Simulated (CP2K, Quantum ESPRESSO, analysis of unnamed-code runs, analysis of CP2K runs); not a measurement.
# Ge_Si in SiO2 (P3_121): how far do the levels depend on the basis and the functional? (CP2K), part 2 of 3

Question: at which Fermi levels does Ge_Si in SiO2 (P3_121) change its charge, and how much of the answer depends on the basis and the functional? The model is a cell of 72 host atoms with 1 Si taken out and 1 Ge put in.

CP2K 2026.2; CP2K Gaussian and plane waves DFT, PBEsol, SR-DZVP basis, GTH potentials; charged supercells in a uniform background, point-charge correction with alignment at far sites; energies and band edges count from a defect-free reference that was run again at each level.

So far. Step 2 (Band edges): The gap at this level is 6.62 eV. The plane-wave run of the sampling test gives 5.89 eV with the same functional, on its own k-points and positions; whether basis, potentials, k-points or positions make the difference was not traced.

### Step 3. Relaxing each charge state (continued)

Level of this step: CP2K Gaussian and plane waves DFT, PBEsol, SR-DZVP basis, GTH potentials; relaxation of all atoms of a defect supercell at fixed charge in a uniform background (CP2K).

Relaxation path:

| step | energy less that of the first step (eV) |
| --- | --- |
| 0 | 0.0000 |
| 1 | -1.2272 |
| 2 | -1.6296 |
| 3 | -1.8242 |
| 4 | -1.9374 |
| 5 | -1.9907 |
| 6 | -2.0029 |
| 7 | -2.0113 |
| 8 | -2.0178 |
| 9 | -2.0207 |
| 10 | -2.0317 |
| 11 | -2.0392 |
| 12 | -2.0438 |
| 13 | -2.0480 |
| 14 | -2.0524 |
| 15 | -2.0538 |
| 16 | -2.0549 |
| 17 | -2.0556 |
| 18 | -2.0534 |

The atoms that moved most (Å, the mean shift of all atoms taken out):

| atom | dx | dy | dz | length |
| --- | --- | --- | --- | --- |
| O32 | -0.304 | 0.172 | -0.048 | 0.353 |
| O69 | 0.041 | -0.048 | 0.309 | 0.315 |
| O30 | -0.260 | -0.159 | 0.013 | 0.305 |
| O63 | 0.089 | 0.045 | -0.270 | 0.288 |
| O54 | 0.062 | -0.182 | -0.092 | 0.213 |
| O28 | -0.023 | 0.204 | -0.047 | 0.211 |
| O8 | -0.030 | 0.136 | -0.136 | 0.195 |
| O71 | 0.061 | 0.126 | 0.111 | 0.178 |

Neighbours of Ge24 at the end:

| atom | distance (Å) |
| --- | --- |
| O30 | 1.884 |
| O32 | 1.899 |
| O69 | 1.918 |
| O63 | 1.926 |
| Si20 | 3.126 |
| Si57 | 3.137 |
| Si55 | 3.157 |
| Si22 | 3.161 |

Energies on the run's own zero. States near gap, by row:

| spin | k | band | energy (eV) | filled by count |
| --- | --- | --- | --- | --- |
| up | 0 | 189 | 1.643 | 1 |
| up | 0 | 190 | 1.682 | 1 |
| up | 0 | 191 | 1.76 | 1 |
| up | 0 | 192 | 1.956 | 1 |
| up | 0 | 193 | 6.032 | 1 |
| up | 0 | 194 | 8.249 | 0 |
| up | 0 | 195 | 9.208 | 0 |
| up | 0 | 196 | 9.3 | 0 |
| up | 0 | 197 | 9.368 | 0 |
| down | 0 | 188 | 1.464 | 1 |
| down | 0 | 189 | 1.734 | 1 |
| down | 0 | 190 | 1.778 | 1 |
| down | 0 | 191 | 1.863 | 1 |
| down | 0 | 192 | 2.048 | 1 |
| down | 0 | 193 | 6.659 | 0 |
| down | 0 | 194 | 8.286 | 0 |
| down | 0 | 195 | 9.277 | 0 |
| down | 0 | 196 | 9.378 | 0 |

Spin density in the ac plane at fractional y = 0.500, through the centre, with atoms of Si and Ge within 0.45 Å of it.

Values in e/Å³, 13 rows by 16 columns, each cell a mean:
```
0.000 0.000 0.000 0.000 0.000 0.000 0.000 0.000 0.000 0.001 0.001 0.000 0.000 0.000 0.000 0.000
0.000 0.000 0.000 0.000 0.000 0.000 0.000 0.000 0.000 0.004 0.004 0.001 0.000 0.000 0.000 0.000
0.000 0.000 0.000 0.000 0.000 0.001 0.004 0.005 0.011 0.032 0.001 0.000 0.000 0.000 0.000 0.000
0.000 0.000 0.000 0.000 0.000 0.003 0.027 0.040 0.040 0.019 0.002 0.000 0.000 0.000 0.000 0.000
0.000 0.000 0.000 0.000 0.000 0.004 0.038 0.027 0.057 0.041 0.005 0.001 0.000 0.000 0.000 0.000
0.000 0.000 0.000 0.000 0.000 0.002 0.014 0.032 0.018 0.031 0.002 0.000 0.000 0.000 0.000 0.000
0.000 0.000 0.000 0.000 0.000 0.000 0.001 0.001 0.003 0.008 0.002 0.001 0.000 0.000 0.000 0.000
0.000 0.000 0.000 0.000 0.000 0.000 0.000 0.000 0.000 0.001 0.002 0.001 0.000 0.000 0.000 0.000
0.000 0.000 0.000 0.000 0.000 0.000 0.000 0.000 0.000 0.000 0.000 0.000 0.000 0.000 0.000 0.000
0.000 0.000 0.000 0.000 0.000 0.000 0.000 0.000 0.000 0.000 0.000 0.000 0.000 0.000 0.000 0.000
0.000 0.000 0.000 0.000 0.000 0.000 0.000 0.000 0.000 0.000 0.000 0.000 0.000 0.000 0.000 0.000
0.000 0.000 0.000 0.000 0.000 0.000 0.000 0.000 0.000 0.000 0.000 0.000 0.000 0.000 0.000 0.000
0.000 0.000 0.000 0.000 0.000 0.000 0.000 0.000 0.000 0.000 0.000 0.000 0.000 0.000 0.000 0.000
```
Columns run along a (9.8 Å), rows up along c (10.9 Å). Atoms in or near the plane, at fractional coordinates: Si at (0.48, 0.17), Ge at (0.48, 0.67), Si at (0.99, 0.17), Si at (0.99, 0.67).

Valence density in the ac plane at fractional y = 0.500, through the centre, with atoms of Si and Ge within 0.45 Å of it. It is the smooth field of the valence electrons, not physical close to the nuclei.

Ten steps, logarithmic in the rise over the least value, from '0' (0.0 e/Å³) to '9' (2.7 e/Å³), each cell a mean:
```
2444210000000123332100000001
1111100000000012221000000000
1222100000000134543100000000
4565420000001357885310000012
6898531001112469996310011224
6898631012234567875310123445
6776421012455556543100134555
3554210013454035531000134541
4665310013454345532100134553
6787521012345566664210134555
6898631011223468986310122335
5777521000112358996310001123
3444210000000246765210000001
1121100000000023332100000000
1222100000000012321000000000
4565320000001245653100000012
6888531001222468875210011224
6898631012344578975210123445
6776420013455567764200134555
3554210013454135542100134541
4665310013455356643100134543
6787521013455567864200124455
6898631012334468875210112335
5777521001112356764200001123
```
Columns run along a (9.8 Å), rows up along c (10.9 Å). Atoms in or near the plane, at fractional coordinates: Si at (0.48, 0.17), Ge at (0.48, 0.67), Si at (0.99, 0.17), Si at (0.99, 0.67).

The states that were run, at the zone centre alone, on 1 thread of Arm Neoverse V1, shared host:

| charge | moment (μB) | outcome | structures computed | largest displacement of a host atom from its site (Å) | lowest empty less highest filled level (eV) |
| --- | --- | --- | --- | --- | --- |
| 0 | 0 | converged | 9 | 0.14 | 5.79 |
| +1 | 1 | not converged | - | - | - |
| −1 | 1 | converged | 19 | 0.34 | 0.63 |

Against the host's sites the lattice moves most at charge −1 (0.34 Å); the smallest move among the states is 0.14 Å.

### Step 4. Corrections and levels

A charged cell interacts with its images and the background. The point-charge term, screened by the static dielectric constant, takes that out, and the potential far from the defect is aligned with the host's. Chemical potentials: Ge (diamond), O (O2 molecule) and Si (diamond), run alike.

By state, in eV; the first energy still holds the atoms taken out or put in:

| charge | moment (μB) | energy over the host, electrons at the valence top | point-charge term | potential shift at far sites | its spread | correction |
| --- | --- | --- | --- | --- | --- | --- |
| −1 | 1 | 8.982 | 0.449 | 0.055 | 0.057 | 0.393 |
| 0 | 0 | 3.792 | 0.000 | - | - | 0.000 |

Potentials at atomic sites for charge −1, some of the atoms; distances and the model charge refer to the site on which the defect was built:

| atom | distance from that site (Å) | potential less the host's (eV) | point-charge model (eV) |
| --- | --- | --- | --- |
| O30 | 1.872 | 1.755 | 0.781 |
| Si57 | 3.152 | 0.381 | 0.154 |
| O43 | 4.075 | 0.225 | -0.027 |
| O66 | 4.220 | -0.098 | -0.030 |
| O54 | 4.350 | -0.019 | -0.080 |
| O72 | 4.622 | -0.107 | -0.118 |
| Si58 | 4.915 | -0.131 | -0.119 |
| Si6 | 5.402 | -0.082 | -0.118 |
| O7 | 5.837 | -0.043 | -0.194 |
| O50 | 6.415 | -0.162 | -0.230 |
| Si5 | 7.325 | -0.156 | -0.230 |

Over the charge states the far sites scatter by a standard deviation of up to 0.06 eV about the model once its mean shift is taken off, which is the uncertainty of the alignment.

Limit set by the element alone; other compounds of these elements are not counted. Chemical potentials from the elements' reference states: O 0.00 eV, Si -8.13 eV, Ge 0.00 eV. Formation energies (O-rich), with the Fermi level at the valence top and at the conduction bottom (gap 6.62 eV):

| charge | at valence top (eV) | at conduction bottom (eV) | correction included (eV) |
| --- | --- | --- | --- |
| 0 | -4.59 | -4.59 | 0.00 |
| −1 | 1.00 | -5.63 | 0.39 |

Fermi level (eV), lowest formation energy (eV) and a bar from the least value:
```
     0.00      -4.59 ##############################
     0.60      -4.59 ##############################
     1.20      -4.59 ##############################
     1.80      -4.59 ##############################
     2.41      -4.59 ##############################
     3.01      -4.59 ##############################
     3.62      -4.59 ##############################
     4.22      -4.59 ##############################
     4.82      -4.59 ##############################
     5.42      -4.59 ##############################
     6.02      -5.03 #################
     6.62      -5.63
```

Limit set by the element alone; other compounds of these elements are not counted. Chemical potentials from the elements' reference states: Si 0.00 eV, O -4.07 eV, Ge 0.00 eV. Formation energies (Si-rich), with the Fermi level at the valence top and at the conduction bottom (gap 6.62 eV):

| charge | at valence top (eV) | at conduction bottom (eV) | correction included (eV) |
| --- | --- | --- | --- |
| 0 | 3.54 | 3.54 | 0.00 |
| −1 | 9.13 | 2.50 | 0.39 |

Fermi level (eV), lowest formation energy (eV) and a bar from the least value:
```
     0.00       3.54 ##############################
     0.60       3.54 ##############################
     1.20       3.54 ##############################
     1.80       3.54 ##############################
     2.41       3.54 ##############################
     3.01       3.54 ##############################
     3.62       3.54 ##############################
     4.22       3.54 ##############################
     4.82       3.54 ##############################
     5.42       3.54 ##############################
     6.02       3.11 #################
     6.62       2.50
```

So at this level: (0/−1) at 5.58 eV (5.19 without the correction), in a gap of 6.62 eV. At the zone centre alone a defect band is sampled at one point, which in cells of this size can move these levels by tenths of an eV or more.

(Part 2 of 3 ends here.)

[Logs are printed without paths, hosts, clocks, repeated set-up lines and the standing remarks that a program may print on its own settings, such as how far it seeks lower states.]

[Hosts, paths, dates, database ids (printed as entryN), source tags and the programs' standing remarks are cut or masked in the printed files.]

[For some hosts the program warned that the k-mesh of the response run may be too coarse for force constants and the static dielectric constant; such warnings are not shown here.]

[Charge tables in the logs are Mulliken or Hirshfeld populations, whose sizes and signs can differ; where basis functions stand at a vacancy, SIESTA counts their charge against the missing atom's valence.]

[In relaxation paths of CP2K, step 0 can be the structure after the first move, since the trajectory file begins there, and the last row can be the final structure solved once more.]

[This study's Quantum ESPRESSO runs used version 7.5.]
